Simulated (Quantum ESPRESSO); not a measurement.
# Collinear magnetic orders of MnPd with Quantum ESPRESSO

Wanted: the moments of MnPd and the energy of each order that was tried.

Calculated with Quantum ESPRESSO 7.5; LDA; plane waves with GBRV 1.5 LDA potentials, no spin-orbit coupling.

### Step 1. The starting structure

The structure is tetragonal, space group P4/mmm (No. 123). Conventional cell: a = 2.877 Å, b = 2.877 Å, c = 3.585 Å, α = 90.00°, β = 90.00°, γ = 90.00°. Mn has 8 Pd at 2.71 Å and 4 Mn at 2.88 Å nearest. Pd has 8 Mn at 2.71 Å and 4 Pd at 2.88 Å nearest. Farther neighbours are not listed.

As a file:

```cif
data_structure
_symmetry_space_group_name_H-M 'P 1'
_symmetry_Int_Tables_number 1
_cell_length_a 2.8770
_cell_length_b 2.8770
_cell_length_c 3.5850
_cell_angle_alpha 90.000
_cell_angle_beta 90.000
_cell_angle_gamma 90.000
_cell_volume 29.67
loop_
_atom_site_label
_atom_site_type_symbol
_atom_site_fract_x
_atom_site_fract_y
_atom_site_fract_z
_atom_site_occupancy
Mn1 Mn 0.00000 0.00000 0.00000 1
Pd2 Pd 0.50000 0.50000 0.50000 1
```

The cell comes from the Crystallography Open Database.

### Step 2. Run 1 (ferro +)

The signs are those of the starting moments on the seeded atoms, the atoms that are given a moment.

File pw.in:

```
&CONTROL
  calculation = 'scf'
  prefix = 'pwscf'
  outdir = './tmp'
  pseudo_dir = './pseudo'
  disk_io = 'nowf'
/
&SYSTEM
  ibrav = 0
  celldm(1) = 8
  nat = 2
  ntyp = 2
  ecutwfc = 40
  ecutrho = 280
  nbnd = 24
  occupations = 'smearing'
  smearing = 'fd'
  degauss = 0.00734986
  nspin = 2
  starting_magnetization(1) = 0.2333
  starting_magnetization(2) = 0
/
&ELECTRONS
  conv_thr = 4d-09
  electron_maxstep = 150
  mixing_beta = 0.3
/
ATOMIC_SPECIES
Mn     54.9380 mn_lda_v1.5.uspp.F.UPF
Pd    106.4200 pd_lda_v1.4.uspp.F.UPF
CELL_PARAMETERS alat
   0.6795927575685    0.0000000000000    0.0000000000000
   0.0000000000000    0.6795927575685    0.0000000000000
   0.0000000000000    0.0000000000000    0.8468335195979
ATOMIC_POSITIONS crystal
Mn      0.0000000000    0.0000000000    0.0000000000
Pd      0.5000000000    0.5000000000    0.5000000000
K_POINTS automatic
10 10 10 0 0 0
```

Run with:

```console
> OMP_NUM_THREADS=1 mpirun -n 4 pw.x -nk 4 -in pw.in > pw.out
```

Output:

```text
Program PWSCF v.7.5 starts

     Message from routine setup:
     using ibrav=0 with symmetry is DISCOURAGED, use correct ibrav instead

     K-points division:     npool     =       4
     Subspace diagonalization in iterative solution of the eigenvalue problem:

     G-vector sticks info
     --------------------
     sticks:   dense  smooth     PW     G-vecs:    dense   smooth      PW
     Sum         665     373    121                15821     6855    1263

     Using Slab Decomposition

     bravais-lattice index     =            0
     lattice parameter (alat)  =       8.0000  a.u.
     unit-cell volume          =     200.2468 (a.u.)^3
     number of atoms/cell      =            2
     number of atomic types    =            2
     number of electrons       =        31.00
     number of Kohn-Sham states=           24
     kinetic-energy cutoff     =      40.0000  Ry
     charge density cutoff     =     280.0000  Ry
     scf convergence threshold =      4.0E-09
     mixing beta               =       0.3000
     number of iterations used =            8  plain     mixing
     Exchange-correlation=  SLA  PZ   NOGX NOGC
                           (   1   1   0   0   0   0   0)

     celldm(1)=   8.000000  celldm(2)=   0.000000  celldm(3)=   0.000000
     celldm(4)=   0.000000  celldm(5)=   0.000000  celldm(6)=   0.000000

     crystal axes: (cart. coord. in units of alat)
               a(1) = (   0.679593   0.000000   0.000000 )
               a(2) = (   0.000000   0.679593   0.000000 )
               a(3) = (   0.000000   0.000000   0.846834 )

     reciprocal axes: (cart. coord. in units 2 pi/alat)
               b(1) = (  1.471469  0.000000  0.000000 )
               b(2) = (  0.000000  1.471469  0.000000 )
               b(3) = (  0.000000  0.000000  1.180870 )

     PseudoPot. # 1 for Mn read from file:
     mn_lda_v1.5.uspp.F.UPF
     Pseudo is Ultrasoft + core correction, Zval = 15.0
     Generated by new atomic code, or converted to UPF format
     Using radial grid of  859 points,  6 beta functions with:
                l(1) =   0
                l(2) =   0
                l(3) =   1
                l(4) =   1
                l(5) =   2
                l(6) =   2
     Q(r) pseudized with  8 coefficients,  rinner =    0.950   0.950   0.950
                                                       0.950   0.950

     PseudoPot. # 2 for Pd read from file:
     pd_lda_v1.4.uspp.F.UPF
     Pseudo is Ultrasoft + core correction, Zval = 16.0
     Generated by new atomic code, or converted to UPF format
     Using radial grid of  887 points,  6 beta functions with:
                l(1) =   0
                l(2) =   0
                l(3) =   1
                l(4) =   1
                l(5) =   2
                l(6) =   2
     Q(r) pseudized with  8 coefficients,  rinner =    1.130   1.130   1.130
                                                       1.130   1.130

     atomic species   valence    mass     pseudopotential
     Mn               15.00    54.93800     Mn( 1.00)
     Pd               16.00   106.42000     Pd( 1.00)

     Starting magnetic structure
     atomic species   magnetization
     Mn              0.233
     Pd              0.000

     16 Sym. Ops., with inversion, found

   Cartesian axes

     site n.     atom                  positions (alat units)
         1        Mn     tau(   1) = (   0.0000000   0.0000000   0.0000000  )
         2        Pd     tau(   2) = (   0.3397964   0.3397964   0.4234168  )

     number of k points=   126  Fermi-Dirac smearing, width (Ry)=  0.0073

     Number of k-points >= 100: set verbosity='high' to print them.

     Dense  grid:    15821 G-vectors     FFT dimensions: (  30,  30,  40)

     Smooth grid:     6855 G-vectors     FFT dimensions: (  24,  24,  27)

     Check: negative core charge=   -0.000035
     Generating pointlists ...
     new r_m :   0.2642 (alat units)  2.1136 (a.u.) for type    1
     new r_m :   0.2642 (alat units)  2.1136 (a.u.) for type    2

     Initial potential from superposition of free atoms

     starting charge      29.9999, renormalised to      31.0000

     negative rho (up, down):  3.901E-02 3.908E-02
     Starting wfcs are   25 randomized atomic wfcs

     Self-consistent Calculation

     iteration #  1     ecut=    40.00 Ry     beta= 0.30
     Davidson diagonalization with overlap
     ethr =  1.00E-02,  avg # of iterations =  4.1

     negative rho (up, down):  3.856E-02 3.863E-02

     total energy              =    -408.90242479 Ry
     estimated scf accuracy    <       4.26319625 Ry

     total magnetization       =     2.42 Bohr mag/cell
     absolute magnetization    =     2.57 Bohr mag/cell

     iteration #  2     ecut=    40.00 Ry     beta= 0.30
     Davidson diagonalization with overlap
     ethr =  1.00E-02,  avg # of iterations =  2.0

     negative rho (up, down):  3.914E-02 3.919E-02

     total energy              =    -409.43514311 Ry
     estimated scf accuracy    <       3.99174273 Ry

     total magnetization       =     2.40 Bohr mag/cell
     absolute magnetization    =     2.44 Bohr mag/cell

     iteration #  3     ecut=    40.00 Ry     beta= 0.30
     Davidson diagonalization with overlap
     ethr =  1.00E-02,  avg # of iterations =  1.3

     negative rho (up, down):  3.930E-02 3.919E-02

     total energy              =    -409.94510632 Ry
     estimated scf accuracy    <       0.15629131 Ry

     total magnetization       =     3.91 Bohr mag/cell
     absolute magnetization    =     3.93 Bohr mag/cell

     [... further iterations left out ...]

     iteration # 10     ecut=    40.00 Ry     beta= 0.30
     Davidson diagonalization with overlap
     ethr =  8.59E-08,  avg # of iterations =  1.3

     negative rho (up, down):  4.000E-02 3.942E-02

     total energy              =    -409.97668723 Ry
     estimated scf accuracy    <       0.00000418 Ry

     total magnetization       =     4.29 Bohr mag/cell
     absolute magnetization    =     4.34 Bohr mag/cell

     iteration # 11     ecut=    40.00 Ry     beta= 0.30
     Davidson diagonalization with overlap
     ethr =  1.35E-08,  avg # of iterations =  1.3

     negative rho (up, down):  4.000E-02 3.943E-02

     total energy              =    -409.97668790 Ry
     estimated scf accuracy    <       0.00000044 Ry

     total magnetization       =     4.29 Bohr mag/cell
     absolute magnetization    =     4.34 Bohr mag/cell

     iteration # 12     ecut=    40.00 Ry     beta= 0.30
     Davidson diagonalization with overlap
     ethr =  1.43E-09,  avg # of iterations =  1.5

     negative rho (up, down):  4.000E-02 3.943E-02

     total energy              =    -409.97668799 Ry
     estimated scf accuracy    <          8.1E-09 Ry

     total magnetization       =     4.29 Bohr mag/cell
     absolute magnetization    =     4.34 Bohr mag/cell

     iteration # 13     ecut=    40.00 Ry     beta= 0.30
     Davidson diagonalization with overlap
     ethr =  2.63E-11,  avg # of iterations =  2.0

     negative rho (up, down):  4.000E-02 3.943E-02

     Magnetic moment per site  (integrated on atomic sphere of radius R)
     atom   1 (R=0.264)  charge= 13.5615  magn=  3.7859
     atom   2 (R=0.264)  charge= 14.3775  magn=  0.3692

     End of self-consistent calculation

     Number of k-points >= 100: set verbosity='high' to print the bands.

     the Fermi energy is    16.4385 ev

!    total energy              =    -409.97668799 Ry
     estimated scf accuracy    <          1.0E-09 Ry
     smearing contrib. (-TS)   =      -0.00275312 Ry
     internal energy E=F+TS    =    -409.97393488 Ry

     The total energy is F=E-TS. E is the sum of the following terms:
     one-electron contribution =    -146.52366369 Ry
     hartree contribution      =      92.99550307 Ry
     xc contribution           =     -57.43338915 Ry
     ewald contribution        =    -299.01238511 Ry

     total magnetization       =     4.29 Bohr mag/cell
     absolute magnetization    =     4.34 Bohr mag/cell

     convergence has been achieved in  13 iterations

=------------------------------------------------------------------------------=
   JOB DONE.
=------------------------------------------------------------------------------=
```

It took 17 s on 4 MPI ranks of Intel Xeon Platinum 8488C (Sapphire Rapids), shared host; peak memory 0.37 GiB; 65 s of CPU time.

Spin moment in the atom's sphere by atom:

```csv
atom,spin moment in the atom's sphere (μB)
Mn1,3.79
Pd2,0.37
```

This step gave:

```
smearing term TS       : 0.03746 eV
magnetization          : 4.294 μB
absolute magnetization : 4.338 μB
final state            : ferromagnetic
```

Spin density in the ac plane at fractional y = 0.000, with atoms of Mn within 0.2 Å of it.

Values in e/Å³, 17 rows by 15 columns, each cell a mean:
```
5.7 4.8 2.6 1.0 0.4 0.2 0.1 0.0 0.0 0.1 0.2 0.4 1.0 2.6 4.8
3.4 2.5 1.3 0.6 0.2 0.1 0.1 0.0 0.0 0.1 0.1 0.2 0.6 1.3 2.5
1.2 0.9 0.6 0.3 0.1 0.1 0.0 0.0 0.0 0.0 0.1 0.1 0.3 0.6 0.9
0.4 0.3 0.2 0.1 0.1 0.0 0.0 0.0 0.0 0.0 0.0 0.1 0.1 0.2 0.3
0.1 0.1 0.1 0.1 0.0 0.0 0.0 0.0 0.0 0.0 0.0 0.0 0.1 0.1 0.1
0.0 0.0 0.0 0.0 0.0 0.0 0.0 0.0 0.0 0.0 0.0 0.0 0.0 0.0 0.0
0.0 0.0 0.0 0.0 0.0 0.0 0.0 0.0 0.0 0.0 0.0 0.0 0.0 0.0 0.0
0.0 0.0 0.0 0.0 0.0 0.0 0.0 0.0 0.0 0.0 0.0 0.0 0.0 0.0 0.0
0.0 0.0 0.0 0.0 0.0 0.0 0.0 0.0 0.0 0.0 0.0 0.0 0.0 0.0 0.0
0.0 0.0 0.0 0.0 0.0 0.0 0.0 0.0 0.0 0.0 0.0 0.0 0.0 0.0 0.0
0.0 0.0 0.0 0.0 0.0 0.0 0.0 0.0 0.0 0.0 0.0 0.0 0.0 0.0 0.0
0.1 0.1 0.1 0.0 0.0 0.0 0.0 0.0 0.0 0.0 0.0 0.0 0.0 0.1 0.1
0.3 0.3 0.2 0.1 0.1 0.0 0.0 0.0 0.0 0.0 0.0 0.1 0.1 0.2 0.3
1.0 0.8 0.5 0.3 0.1 0.1 0.0 0.0 0.0 0.0 0.1 0.1 0.3 0.5 0.8
3.0 2.3 1.2 0.5 0.2 0.1 0.0 0.0 0.0 0.0 0.1 0.2 0.5 1.2 2.3
5.5 4.5 2.4 0.9 0.4 0.1 0.1 0.0 0.0 0.1 0.1 0.4 0.9 2.4 4.5
6.0 5.8 3.4 1.2 0.4 0.2 0.1 0.0 0.0 0.1 0.2 0.4 1.2 3.4 5.8
```
Columns run along a (2.9 Å), rows up along c (3.6 Å). Atoms in or near the plane, at fractional coordinates: Mn at (0.00, 0.00).

Valence density in the ac plane at fractional y = 0.000, with atoms of Mn within 0.2 Å of it. It is the smooth field of the valence electrons, not physical close to the nuclei.

Ten steps, logarithmic in the rise over the least value, from '0' (0 e/Å³) to '9' (20 e/Å³):
```
998631000013689
997531000013579
765321000012356
443210000001234
221110000001112
110000000000001
000000000000000
000000011000000
000000111100000
000000111100000
000000111100000
000000011000000
000000000000000
110000000000001
221110000001112
443210000001234
765321000012356
997531000013579
998631000013689
799631000013699
```
Columns run along a (2.9 Å), rows up along c (3.6 Å). Atoms in or near the plane, at fractional coordinates: Mn at (0.00, 0.00).

### Step 3. Start 2: antiferro q=(0,1/2,0) +−

This order needs a doubled cell of 4 atoms. The wavevector q is in fractions of the reciprocal vectors of the crystal's primitive cell, as the cells of these inputs are built from it; moments change sign between cells as cos(2π q·R).

File pw.in:

```
&CONTROL
  calculation = 'scf'
  prefix = 'pwscf'
  outdir = './tmp'
  pseudo_dir = './pseudo'
  disk_io = 'nowf'
/
&SYSTEM
  ibrav = 0
  celldm(1) = 8
  nat = 4
  ntyp = 3
  ecutwfc = 40
  ecutrho = 280
  nbnd = 41
  occupations = 'smearing'
  smearing = 'fd'
  degauss = 0.00734986
  nspin = 2
  starting_magnetization(1) = 0.2333
  starting_magnetization(2) = -0.2333
  starting_magnetization(3) = 0
/
&ELECTRONS
  conv_thr = 8d-09
  electron_maxstep = 150
  mixing_beta = 0.3
/
ATOMIC_SPECIES
Mn1    54.9380 mn_lda_v1.5.uspp.F.UPF
Mn2    54.9380 mn_lda_v1.5.uspp.F.UPF
Pd    106.4200 pd_lda_v1.4.uspp.F.UPF
CELL_PARAMETERS alat
   0.6795927575685    0.0000000000000    0.0000000000000
   0.0000000000000    1.3591855151371    0.0000000000000
   0.0000000000000    0.0000000000000    0.8468335195979
ATOMIC_POSITIONS crystal
Mn1     0.0000000000    0.0000000000    0.0000000000
Mn2     0.0000000000    0.5000000000    0.0000000000
Pd      0.5000000000    0.2500000000    0.5000000000
Pd      0.5000000000    0.7500000000    0.5000000000
K_POINTS automatic
10 5 10 0 0 0
```

Output:

```text
[banner, memory and clock lines left out]
Program PWSCF v.7.5 starts

     Message from routine setup:
     using ibrav=0 with symmetry is DISCOURAGED, use correct ibrav instead

     bravais-lattice index     =            0
     lattice parameter (alat)  =       8.0000  a.u.
     unit-cell volume          =     400.4935 (a.u.)^3
     number of atoms/cell      =            4
     number of atomic types    =            3
     number of electrons       =        62.00
     number of Kohn-Sham states=           41
     kinetic-energy cutoff     =      40.0000  Ry
     charge density cutoff     =     280.0000  Ry
     scf convergence threshold =      8.0E-09
     mixing beta               =       0.3000
     number of iterations used =            8  plain     mixing
     Exchange-correlation=  SLA  PZ   NOGX NOGC
                           (   1   1   0   0   0   0   0)

     celldm(1)=   8.000000  celldm(2)=   0.000000  celldm(3)=   0.000000
     celldm(4)=   0.000000  celldm(5)=   0.000000  celldm(6)=   0.000000

     crystal axes: (cart. coord. in units of alat)
               a(1) = (   0.679593   0.000000   0.000000 )
               a(2) = (   0.000000   1.359186   0.000000 )
               a(3) = (   0.000000   0.000000   0.846834 )

     reciprocal axes: (cart. coord. in units 2 pi/alat)
               b(1) = (  1.471469  0.000000  0.000000 )
               b(2) = (  0.000000  0.735735  0.000000 )
               b(3) = (  0.000000  0.000000  1.180870 )

     PseudoPot. # 1 for Mn read from file:
     mn_lda_v1.5.uspp.F.UPF
     Pseudo is Ultrasoft + core correction, Zval = 15.0

     PseudoPot. # 2 for Mn read from file:
     mn_lda_v1.5.uspp.F.UPF
     Pseudo is Ultrasoft + core correction, Zval = 15.0

     PseudoPot. # 3 for Pd read from file:
     pd_lda_v1.4.uspp.F.UPF
     Pseudo is Ultrasoft + core correction, Zval = 16.0

     atomic species   valence    mass     pseudopotential
     Mn1              15.00    54.93800     Mn( 1.00)
     Mn2              15.00    54.93800     Mn( 1.00)
     Pd               16.00   106.42000     Pd( 1.00)

     Starting magnetic structure
     atomic species   magnetization
     Mn1             0.233
     Mn2            -0.233
     Pd              0.000

      8 Sym. Ops., with inversion, found

   Cartesian axes

     site n.     atom                  positions (alat units)
         1        Mn1    tau(   1) = (   0.0000000   0.0000000   0.0000000  )
         2        Mn2    tau(   2) = (   0.0000000   0.6795928   0.0000000  )
         3        Pd     tau(   3) = (   0.3397964   0.3397964   0.4234168  )
         4        Pd     tau(   4) = (   0.3397964   1.0193891   0.4234168  )

     number of k points=   108  Fermi-Dirac smearing, width (Ry)=  0.0073

     Number of k-points >= 100: set verbosity='high' to print them.

     Dense  grid:    31645 G-vectors     FFT dimensions: (  30,  60,  40)

     Smooth grid:    13657 G-vectors     FFT dimensions: (  24,  45,  27)

     Check: negative core charge=   -0.000035
     Generating pointlists ...
     new r_m :   0.2642 (alat units)  2.1136 (a.u.) for type    1
     new r_m :   0.2642 (alat units)  2.1136 (a.u.) for type    2
     new r_m :   0.2642 (alat units)  2.1136 (a.u.) for type    3

     Initial potential from superposition of free atoms

     starting charge      59.9999, renormalised to      62.0000

     negative rho (up, down):  7.809E-02 7.809E-02
     Starting wfcs are   50 randomized atomic wfcs

     Self-consistent Calculation

     iteration #  1     ecut=    40.00 Ry     beta= 0.30
     Davidson diagonalization with overlap
     ethr =  1.00E-02,  avg # of iterations =  2.0

     negative rho (up, down):  7.721E-02 7.721E-02

     total energy              =    -817.98964511 Ry
     estimated scf accuracy    <       8.12762999 Ry

     total magnetization       =    -0.00 Bohr mag/cell
     absolute magnetization    =     5.33 Bohr mag/cell

     iteration #  2     ecut=    40.00 Ry     beta= 0.30
     Davidson diagonalization with overlap
     ethr =  1.00E-02,  avg # of iterations =  2.0

     negative rho (up, down):  7.832E-02 7.832E-02

     total energy              =    -818.96366037 Ry
     estimated scf accuracy    <       7.49318234 Ry

     total magnetization       =     0.00 Bohr mag/cell
     absolute magnetization    =     5.01 Bohr mag/cell

     [... further iterations left out ...]

     iteration # 12     ecut=    40.00 Ry     beta= 0.30
     Davidson diagonalization with overlap
     ethr =  3.14E-09,  avg # of iterations =  1.2

     negative rho (up, down):  7.941E-02 7.941E-02

     total energy              =    -819.97197052 Ry
     estimated scf accuracy    <       0.00000015 Ry

     total magnetization       =     0.00 Bohr mag/cell
     absolute magnetization    =     7.95 Bohr mag/cell

     iteration # 13     ecut=    40.00 Ry     beta= 0.30
     Davidson diagonalization with overlap
     ethr =  2.35E-10,  avg # of iterations =  2.0

     negative rho (up, down):  7.941E-02 7.941E-02

     Magnetic moment per site  (integrated on atomic sphere of radius R)
     atom   1 (R=0.264)  charge= 13.5597  magn=  3.7241
     atom   2 (R=0.264)  charge= 13.5597  magn= -3.7241
     atom   3 (R=0.264)  charge= 14.3738  magn=  0.0000
     atom   4 (R=0.264)  charge= 14.3738  magn=  0.0000

     End of self-consistent calculation

     Number of k-points >= 100: set verbosity='high' to print the bands.

     the Fermi energy is    16.4099 ev

!    total energy              =    -819.97197056 Ry
     estimated scf accuracy    <          6.4E-09 Ry
     smearing contrib. (-TS)   =      -0.00492685 Ry
     internal energy E=F+TS    =    -819.96704371 Ry

     The total energy is F=E-TS. E is the sum of the following terms:
     one-electron contribution =    -292.91589874 Ry
     hartree contribution      =     185.78764239 Ry
     xc contribution           =    -114.81401714 Ry
     ewald contribution        =    -598.02477022 Ry

     total magnetization       =     0.00 Bohr mag/cell
     absolute magnetization    =     7.95 Bohr mag/cell

     convergence has been achieved in  13 iterations
```

It took 53 s on 4 MPI ranks; peak memory 0.63 GiB.

Spin moment in the atom's sphere by atom:

```csv
atom,spin moment in the atom's sphere (μB)
Mn1,3.72
Mn2,-3.72
Pd3,0.00
Pd4,0.00
```

Read from the output:

```
smearing term TS       : 0.06703 eV
magnetization          : 0 μB
absolute magnetization : 7.953 μB
final state            : antiferromagnetic
```

Spin density in the bc plane at fractional x = 0.000, with atoms of Mn within 0.2 Å of it.

Values in e/Å³, 9 rows by 16 columns, each cell a mean:
```
 4.3  1.6  0.3  0.1  0.0 -0.1 -0.7 -2.9 -4.3 -1.6 -0.3 -0.1  0.0  0.1  0.7  2.9
 0.8  0.4  0.1  0.0  0.0 -0.1 -0.2 -0.6 -0.8 -0.4 -0.1  0.0  0.0  0.1  0.2  0.6
 0.1  0.1  0.0  0.0  0.0  0.0  0.0 -0.1 -0.1 -0.1  0.0  0.0  0.0  0.0  0.0  0.1
 0.0  0.0  0.0  0.0  0.0  0.0  0.0  0.0  0.0  0.0  0.0  0.0  0.0  0.0  0.0  0.0
 0.0  0.0  0.0  0.0  0.0  0.0  0.0  0.0  0.0  0.0  0.0  0.0  0.0  0.0  0.0  0.0
 0.0  0.0  0.0  0.0  0.0  0.0  0.0  0.0  0.0  0.0  0.0  0.0  0.0  0.0  0.0  0.0
 0.3  0.2  0.1  0.0  0.0  0.0 -0.1 -0.2 -0.3 -0.2 -0.1  0.0  0.0  0.0  0.1  0.2
 2.0  0.8  0.2  0.0  0.0 -0.1 -0.4 -1.4 -2.0 -0.8 -0.2  0.0  0.0  0.1  0.4  1.4
 5.5  2.3  0.4  0.1  0.0 -0.2 -0.9 -4.1 -5.5 -2.3 -0.4 -0.1  0.0  0.2  0.9  4.1
```
Columns run along b (5.8 Å), rows up along c (3.6 Å). Atoms in or near the plane, at fractional coordinates: Mn at (0.00, 0.00), Mn at (0.50, 0.00).

Valence density in the bc plane at fractional x = 0.000, with atoms of Mn within 0.2 Å of it. It is the smooth field of the valence electrons, not physical close to the nuclei.

Ten steps, logarithmic in the rise over the least value, from '0' (0 e/Å³) to '9' (15 e/Å³), each cell a mean:
```
9831025998310259
6410012564100125
1100001111000011
0001100000011000
0001110000011100
0000100000001000
3210001232100012
8620014786200147
9841026998410269
```
Columns run along b (5.8 Å), rows up along c (3.6 Å). Atoms in or near the plane, at fractional coordinates: Mn at (0.00, 0.00), Mn at (0.50, 0.00).

(Part 1 of 2 ends here.)

[Logs and program files are shortened in this print: banners, set-up blocks, solver, clock and traceback lines can be left out without a mark of their own.]

[Logs are printed without paths, hosts, clocks, repeated set-up lines and the standing remarks that a program may print on its own settings, such as how far it seeks lower states.]

[Hosts, paths, dates, database ids (printed as entryN), source tags and the programs' standing remarks are cut or masked in the printed files.]

[Where a cell is said to come from a database of computed structures, the database is the Materials Project.]
